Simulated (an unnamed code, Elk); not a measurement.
**Cost against accuracy in the optics of MoSeS (model structure)**

How far do the settings move the optical read-outs of MoSeS (model structure)? The cell was made here by substitution or stacking, whether or not such a phase is known. The cell is first relaxed with the unnamed code.

Method: DFT, PBE, all-electron APW+lo, Dirac cores, scalar-relativistic bands, independent-particle optical response without local fields, in Elk 11.2.3 (patched build).

### 1. The structure

The cell holds 3 atoms: 1 Mo, 1 Se and 1 S. Its edges and angles: a = 3.289 Å, b = 3.289 Å, c = 30.142 Å, α = 90.0°, β = 90.0°, γ = 60.0°. The S of the upper face replaced by Se in a single layer of MoS2. Vacuum lies along c. The height across the vacuum is the one that the program set for its solve, not the one typed.

### 2. Relaxation

The structure was built or cut out here, so it is relaxed before any spectrum is computed.

This step: DFT, PBE, plane-wave PAW, default files, scalar-relativistic, relaxation (unnamed code).

Input file input.yaml:

```yaml
crystal:
  lattice:
    - [3.28860577, 0.0, 0.0]
    - [1.64430288, 2.84801614, 0.0]
    - [0.0, 0.0, 19.05749833]
  atoms:
    - { symbol: Mo, position: [0.33333333, 0.33333333, 0.5] }
    - { symbol: Se, position: [0.66666667, 0.66666667, 0.58319284] }
    - { symbol: S, position: [0.0, 0.0, 0.41680716] }
  periodic: [true, true, false]
kpoints:
  mp_grid: { grid: [8, 8, 1] }
scf:
  occupations: { method: fermi_dirac, width: 0.05 }
hamiltonian:
  xc: pbe
output:
  forces: true
  stress: true
relax:
  f_tol: 0.02
  max_steps: 50
  cell: {}
```

Launch:

```sh
> dft run input.yaml --threads 2 --pin off --max-ram 5120MiB --backend cpu --events-out ev --progress --plain --runs-dir out
```

Numbers of over 12 decimals in the logs are rounded to 6 here.

The log of the run:

```text
[...]
F+E_penalty+E_count = -11328.74912822 eV   max|allowed force component| = 1.691e-2 eV/Å   (the final SCF, on the basis selected at the relaxed cell)
  cell:  # Å, volume = 271.6315 Å³
    - [3.225821, 2.8316383353755955e-9, 0]
    - [1.612910, 2.793643, 0]
    - [0, 0, 30.141790]
  atoms:
    - { symbol: Mo, position: [0.333333, 0.333333, 0.313393] }
    - { symbol: Se, position: [0.666667, 0.666667, 0.372621] }
    - { symbol: S, position: [0, -3.911438992538194e-19, 0.262378] }
[key lines of the parts left out:]
SCF converged after 7 iterations
Free energy (F): -11328.749128 eV
Fermi energy:    -4.844290 eV
P = ½ c Tr σ = -0.0369 N/m
```

Wall time 14 s (2 threads of Arm Neoverse V2, shared host); peak memory 0.47 GiB; 27 s of CPU time.

With the open boundary the program solves in a cell lengthened to 30.1 Å along the normal; volumes below are of that cell.

The steps of the relaxation:

| step | energy less that of the first step (eV) | largest force component (eV/Å) | volume (Å³) |
| --- | --- | --- | --- |
| 1 | 0.0000 | 2.4758 | 282.31 |
| 2 | -0.1688 | 0.3867 | 277.17 |
| 3 | -0.1799 | 0.3006 | 272.34 |
| 4 | -0.1833 | 0.0169 | 271.63 |
| 5* | -0.1831 | 0.0169 | 271.63 |

Relaxation steps marked * repeat the geometry before them on a plane-wave basis chosen anew for their cell, so energy and pressure can jump there.

The run keeps the 6 symmetry operations that it works with, so distortions that break them were not tested.

| cell as run | before | after | change |
| --- | --- | --- | --- |
| a (Å) | 3.289 | 3.226 | -1.9 % |
| b (Å) | 3.289 | 3.226 | -1.9 % |

The atoms that moved most (Å, along periodic axes as changes of fractional coordinates times the final cell, across vacuum about the mean position):

| atom | dx | dy | dz | length |
| --- | --- | --- | --- | --- |
| Se2 | 0.000 | 0.000 | 0.117 | 0.117 |
| Mo1 | 0.000 | 0.000 | -0.083 | 0.083 |
| S3 | 0.000 | 0.000 | -0.035 | 0.035 |

The relaxed structure:

```xyz
3
Lattice="3.2258 0.0000 0.0000 1.6129 2.7936 0.0000 0.0000 0.0000 30.1418" Properties=species:S:1:pos:R:3
Mo    1.6129    0.9312    9.4462
Se    3.2258    1.8624   11.2315
S     0.0000    0.0000    7.9085
```

The relaxation ends with a largest force component of 0.017 eV/Å.

### 3. Ground state

First the ground state: is it a metal or has it a gap?

This step: DFT, PBE, all-electron APW+lo, Dirac cores, scalar-relativistic bands, ground state (Elk 11.2.3 (patched build)).

The cell differs from the one that the last finished run ended in (c 30.142 → 19.057 Å).

Input file elk.in:

```
tasks
  0
  120

xctype
  20

nempty
  10

lorbcnd
  .true.

rgkmax
  7.0

swidth
  0.0018375

maxscl
  100

epsengy
  1e-05

sppath
  './'

avec
  6.0959174769 0.0000000053 0.0000000000
  3.0479587338 5.2792193969 0.0000000000
  0.0000000000 0.0000000000 36.0134524642

atoms
  3
  'Mo.in'
  1
  0.3333333333 0.3333333333 0.4935047106   0.000 0.000 0.000
  'Se.in'
  1
  0.6666666667 0.6666666667 0.5871818049   0.000 0.000 0.000
  'S.in'
  1
  0.0000000000 1.0000000000 0.4128181951   0.000 0.000 0.000

ngridk
  12 12 1
```

Launch:

```sh
> OMP_NUM_THREADS=2 elk
```

The log of the run:

```text
┌─────────────────────────┐
│ Elk code version 11.2.3 │
└─────────────────────────┘

All units are atomic (Hartree, Bohr, etc.)

┌─────────────────────────────────────────────────┐
│ Ground-state run starting from atomic densities │
└─────────────────────────────────────────────────┘

Lattice vectors :
   6.095917477      0.5300000000E-08   0.000000000
   3.047958734       5.279219397       0.000000000
   0.000000000       0.000000000       36.01345246

Reciprocal lattice vectors :
   1.030720205     -0.5950865865       0.000000000
[...]
muffin-tins (core leakage)
  species : 1 (Mo)
[...]
species : 2 (Se)
   atom 1                    :    32.48797290     (  0.6200158200E-04)
  species : 3 (S)
   atom 1                    :    14.14750076     (  0.1678768128E-03)
 total in muffin-tins        :    86.64428679
 total calculated charge     :    91.99884746
 total charge                :    92.00000000
 error                       :   0.1152543562E-02

┌──────────────────────────────┐
│ Self-consistent loop stopped │
└──────────────────────────────┘

Warning : core states of species 3 leak from the muffin-tin :   0.1678768128E-03

Wrote STATE.OUT
[key lines of the parts left out:]
total energy                :     -6879.0722297468
```

Read-outs, printed or worked out from the files:

| Item | Value |
| --- | --- |
| total energy | -6879 Ha |
| Fermi energy | -0.6036 eV |
| DOS at the Fermi level | 0.7732 states/eV/cell |

There are states at the Fermi level within the smearing, so the occupations stay smeared and the carriers get a Drude term.

### 4. Independent particles

With the density converged, the vertical transitions are summed over the zone.

This step: DFT, PBE, all-electron APW+lo, Dirac cores, scalar-relativistic bands, independent-particle optical response without local fields (Elk 11.2.3 (patched build)).

elk.in: that of step 3 with these lines changed.

```diff
@@ -1,4 +1,10 @@
 tasks
-  0
-  120
+  121
+
+optcomp
+  1 1
+  3 3
+
+intraband
+  .true.
 
@@ -17,9 +23,7 @@
 swidth
-  0.0018375
+  0.0055124
 
-maxscl
-  100
-
-epsengy
-  1e-05
+wplot
+  400 100 0
+  0.0 0.91873
```

Launch:

```sh
> OMP_NUM_THREADS=2 elk
```

The log of the run:

```text
┌─────────────────────────────────┐
│ Elk code version 11.2.3 started │
└─────────────────────────────────┘

Info(readinput): the functional depends on the density's gradient
 muffin-tin radial points multiplied by    2.00000
 (not where nrmtscf is given)

┌────────────────────┐
│ Current task : 121 │
└────────────────────┘
Info(checkmt): changed muffin-tin radius of species 1 (Mo) from   2.6000 to   2.4351
Info(checkmt): changed muffin-tin radius of species 2 (Se) from   2.4000 to   2.3902
Info(checkmt): changed muffin-tin radius of species 3 (S) from   2.2000 to   2.0689

Info(findsymcrys): atomic basis shift (lattice) :
  0.6666666667      0.6666666667      0.5064952894
See GEOMETRY.OUT for new atomic positions

Info(dielectric):
 dielectric tensor written to EPSILON_ij.OUT
 optical conductivity written to SIGMA_ij.OUT
 plasma frequency written to PLASMA_ij.OUT
 for components
  i = 1, j = 1
  i = 3, j = 3

┌──────────────────┐
│ Elk code stopped │
└──────────────────┘
```

The absorbance of the free sheet, E ∥ x has structure finer than the step of the table below, so its rows give means over 0.5 eV, whole bins alone (the curve runs from 0.312 to 16.3 eV). Peaks (eV: height): 1.44: 14.1, 4.69: 14.9, 5.25: 14.9, 7.00: 10.7, 9.12: 12.7, 10.25: 14.9, 11.25: 14.6.

Sum at mesh points, not converged in k. Table of absorbance of the free sheet, E ∥ x by photon energy; means over each step:

| photon energy (eV) | absorbance of the free sheet, E ∥ x (%) |
| --- | --- |
| 1.0 | 9.84 |
| 1.5 | 13.3 |
| 2.0 | 10.4 |
| 2.5 | 8.95 |
| 3.0 | 7.62 |
| 3.5 | 9.30 |
| 4.0 | 10.7 |
| 4.5 | 13.6 |
| 5.0 | 13.2 |
| 5.5 | 14.3 |
| 6.0 | 11.7 |
| 6.5 | 9.57 |
| 7.0 | 9.87 |
| 7.5 | 7.74 |
| 8.0 | 7.07 |
| 8.5 | 8.80 |
| 9.0 | 12.2 |
| 9.5 | 11.3 |
| 10.0 | 12.8 |
| 10.5 | 14.4 |
| 11.0 | 13.8 |
| 11.5 | 12.3 |
| 12.0 | 11.1 |
| 12.5 | 10.1 |
| 13.0 | 8.90 |
| 13.5 | 8.96 |
| 14.0 | 8.39 |
| 14.5 | 8.59 |
| 15.0 | 6.89 |
| 15.5 | 5.73 |
| 16.0 | 4.60 |

### 5. Ground state for the next step

The same ground state, with the settings of the next step.

This step: DFT, PBE, all-electron APW+lo, Dirac cores, scalar-relativistic bands, ground state (Elk 11.2.3 (patched build)).

elk.in: that of step 4 with these lines changed.

```diff
@@ -1,10 +1,4 @@
 tasks
-  121
-
-optcomp
-  1 1
-  3 3
-
-intraband
-  .true.
+  1
+  120
 
@@ -23,7 +17,9 @@
 swidth
-  0.0055124
+  0.0018375
 
-wplot
-  400 100 0
-  0.0 0.91873
+maxscl
+  100
+
+epsengy
+  1e-05
 
@@ -50,2 +46,2 @@
 ngridk
-  12 12 1
+  7 7 1
```

Launch:

```sh
> OMP_NUM_THREADS=2 elk
```

The log of the run:

```text
entropic           :    -0.69097168342174E-03
 total energy                :     -6879.0582233967

Density of states at Fermi energy :    60.58225521
 (states/Hartree/unit cell)

Estimated indirect band gap :   0.4438763930E-02
 from k-point 12 to k-point 8
Estimated direct band gap   :   0.6578636617E-02
 at k-point 12

Charges :
 core                        :    56.00000000
 valence                     :    36.00000000
 interstitial                :    5.355733398
 muffin-tins (core leakage)
  species : 1 (Mo)
[...]
muffin-tins (core leakage)
  species : 1 (Mo)
[...]
species : 2 (Se)
   atom 1                    :    32.48832774     (  0.6200741665E-04)
  species : 3 (S)
   atom 1                    :    14.14773764     (  0.1678867445E-03)
 total in muffin-tins        :    86.64491796
 total calculated charge     :    91.99887346
 total charge                :    92.00000000
 error                       :   0.1126538673E-02

┌──────────────────────────────┐
│ Self-consistent loop stopped │
└──────────────────────────────┘

Warning : core states of species 3 leak from the muffin-tin :   0.1678867445E-03

Wrote STATE.OUT
[key lines of the parts left out:]
total energy                :     -6879.0714210654
```

Read-outs, printed or worked out from the files:

- Fermi energy: -0.5237 eV
- DOS at the Fermi level: 2.229 states/eV/cell

### 6. Coarser mesh, 7×7×1

The spectrum is a sum over the zone, so the mesh is the first thing to converge.

This step: DFT, PBE, all-electron APW+lo, Dirac cores, scalar-relativistic bands, independent-particle optical response without local fields (Elk 11.2.3 (patched build)).

elk.in: that of step 5 with these lines changed.

```diff
@@ -1,4 +1,10 @@
 tasks
-  1
-  120
+  121
+
+optcomp
+  1 1
+  3 3
+
+intraband
+  .true.
 
@@ -17,9 +23,7 @@
 swidth
-  0.0018375
+  0.0055124
 
-maxscl
-  100
-
-epsengy
-  1e-05
+wplot
+  400 100 0
+  0.0 0.91873
```

Launch:

```sh
> OMP_NUM_THREADS=2 elk
```

The log of the run:

```text
┌─────────────────────────────────┐
│ Elk code version 11.2.3 started │
└─────────────────────────────────┘

Info(readinput): the functional depends on the density's gradient
 muffin-tin radial points multiplied by    2.00000
 (not where nrmtscf is given)

┌────────────────────┐
│ Current task : 121 │
└────────────────────┘
Info(checkmt): changed muffin-tin radius of species 1 (Mo) from   2.6000 to   2.4351
Info(checkmt): changed muffin-tin radius of species 2 (Se) from   2.4000 to   2.3902
Info(checkmt): changed muffin-tin radius of species 3 (S) from   2.2000 to   2.0689

Info(findsymcrys): atomic basis shift (lattice) :
  0.6666666667      0.6666666667      0.5064952894
See GEOMETRY.OUT for new atomic positions

Info(dielectric):
 dielectric tensor written to EPSILON_ij.OUT
 optical conductivity written to SIGMA_ij.OUT
 plasma frequency written to PLASMA_ij.OUT
 for components
  i = 1, j = 1
  i = 3, j = 3

┌──────────────────┐
│ Elk code stopped │
└──────────────────┘
```

The sum runs over mesh points 0.32 Å⁻¹ apart with no interpolation, so peaks are partly noise of the mesh, and the Drude plasma energy, a sum over the Fermi surface, isn't converged.

The absorbance of the free sheet has structure finer than the step of the table below, so its rows give means over 0.5 eV, whole bins alone (the curve runs from 0.312 to 16.3 eV). Peaks (eV: height): base run 1.44: 14.1, 4.69: 14.9, 5.25: 14.9, 7.00: 10.7, 9.12: 12.7, 10.25: 14.9, 11.25: 14.6; coarser mesh, 7×7×1 1.06: 19.0, 1.69: 13.9, 4.31: 14.4, 5.00: 18.4, 9.00: 14.9, 10.19: 16.8, 11.19: 13.9.

The runs together. Table of absorbance of the free sheet by photon energy; means over each step:

| photon energy (eV) | base run (%) | coarser mesh, 7×7×1 (%) |
| --- | --- | --- |
| 1.0 | 9.84 | 15.0 |
| 1.5 | 13.3 | 11.1 |
| 2.0 | 10.4 | 10.9 |
| 2.5 | 8.95 | 10.1 |
| 3.0 | 7.62 | 8.50 |
| 3.5 | 9.30 | 9.30 |
| 4.0 | 10.7 | 10.2 |
| 4.5 | 13.6 | 12.7 |
| 5.0 | 13.2 | 15.8 |
| 5.5 | 14.3 | 13.3 |
| 6.0 | 11.7 | 11.0 |
| 6.5 | 9.57 | 11.0 |
| 7.0 | 9.87 | 9.60 |
| 7.5 | 7.74 | 7.15 |
| 8.0 | 7.07 | 7.72 |
| 8.5 | 8.80 | 8.42 |
| 9.0 | 12.2 | 13.0 |
| 9.5 | 11.3 | 10.0 |
| 10.0 | 12.8 | 13.3 |
| 10.5 | 14.4 | 14.9 |
| 11.0 | 13.8 | 13.1 |
| 11.5 | 12.3 | 10.5 |
| 12.0 | 11.1 | 12.3 |
| 12.5 | 10.1 | 10.4 |
| 13.0 | 8.90 | 10.3 |
| 13.5 | 8.96 | 8.70 |
| 14.0 | 8.39 | 7.90 |
| 14.5 | 8.59 | 7.97 |
| 15.0 | 6.89 | 6.88 |
| 15.5 | 5.73 | 5.62 |
| 16.0 | 4.60 | 4.75 |

### 7. Summary of results

What this shows: The carriers' damping of 0.15 eV is typed, not computed; it shapes the response at the lowest energies. The run has no spin polarisation; magnetic order or correlation, untested here, could change the spectrum. The curves end at 16 eV, about where the summed bands run out. In the base run the cell is 19.1 Å high, and the in-plane polarisability is (ε − 1) times that height over 4π; a run in another cell uses its own height. In the base run the sum runs over mesh points 0.19 Å⁻¹ apart with no interpolation, so peaks are partly noise of the mesh, and the Drude plasma energy, a sum over the Fermi surface, isn't converged. Besides steps told in other documents, this task had 3 runs with a known fault of program or setting; those not told in a step above aren't shown.

[Machine, clock and banner lines and Python warnings are left out of the logs.]

[Logs are printed without paths, hosts, clocks, repeated set-up lines and the standing remarks that a program may print on its own settings, such as how far it seeks lower states.]

[Hosts, paths, dates, database ids (printed as entryN), source tags and the programs' standing remarks are cut or masked in the printed files.]
